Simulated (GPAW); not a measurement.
**Dielectric function and optical constants of LiF (Griceite)**

Symmetry: Fm-3m, No. 225, cubic system. The conventional cell has a = 4.028 Å, b = 4.028 Å, c = 4.028 Å, α = 90.00°, β = 90.00°, γ = 90.00°. Nearest to F lie 6 Li at 2.01 Å. Li has 6 F at 2.01 Å nearest. Farther neighbours and most contacts between anions are not listed.

```xyz
2
Lattice="0.0000 2.0140 2.0140 2.0140 0.0000 2.0140 2.0140 2.0140 0.0000" Properties=species:S:1:pos:R:3 pbc="T T T"
F     2.0140    2.0140    2.0140
Li    0.0000    0.0000    0.0000
```

```yaml
method: DFT, LDA, plane-wave PAW (GPAW data sets), scalar-relativistic, RPA, optical limit (and 2 further levels or steps)
program: GPAW 26.7.0
settings_of_one_run: response mesh 16×16×16, line width 0.1 eV, local field cutoff 80 eV, cutoff 450 eV, RPA kernel
cost: 3 runs, 24 s in all on 1 thread of Arm Neoverse V1, shared host (the runs of this entry)
notes: In this version of GPAW the matrix elements of the optical limit are incomplete, which can lower ε − 1 by up to a tenth where first-row anions or d states rule, and shift it by more in d metals. Excitons and phonon-assisted transitions are missing; LDA gaps are as a rule too small, which pulls the onset down and ε∞ up. Distinct maxima of Im ε, read by a parabola through the highest points, lie at 10.84 eV (2.8), 11.37 eV (2.6), 19.32 eV (2.3) and 21.44 eV (3.8).
electronic_dielectric_constant_eps_infinity_mean_over_x_y_and_z_by_symmetry_where_fewer_were_run_rpa: 1.99
main_peak_of_im_epsilon_first_axis: 21.4 eV
```

At this level (LDA, RPA) LiF has ε∞ = 1.99 and n = 1.41 at 1550 nm, and Im ε peaks at 21.4 eV. On the mesh the gap is 8.78 eV and the least direct gap 8.78 eV.

[Machine, clock and banner lines and Python warnings are left out of the logs.]

[Logs are printed without paths, hosts, clocks, repeated set-up lines and the standing remarks that a program may print on its own settings, such as how far it seeks lower states.]

[Hosts, paths, dates, database ids (printed as entryN), source tags and the programs' standing remarks are cut or masked in the printed files.]
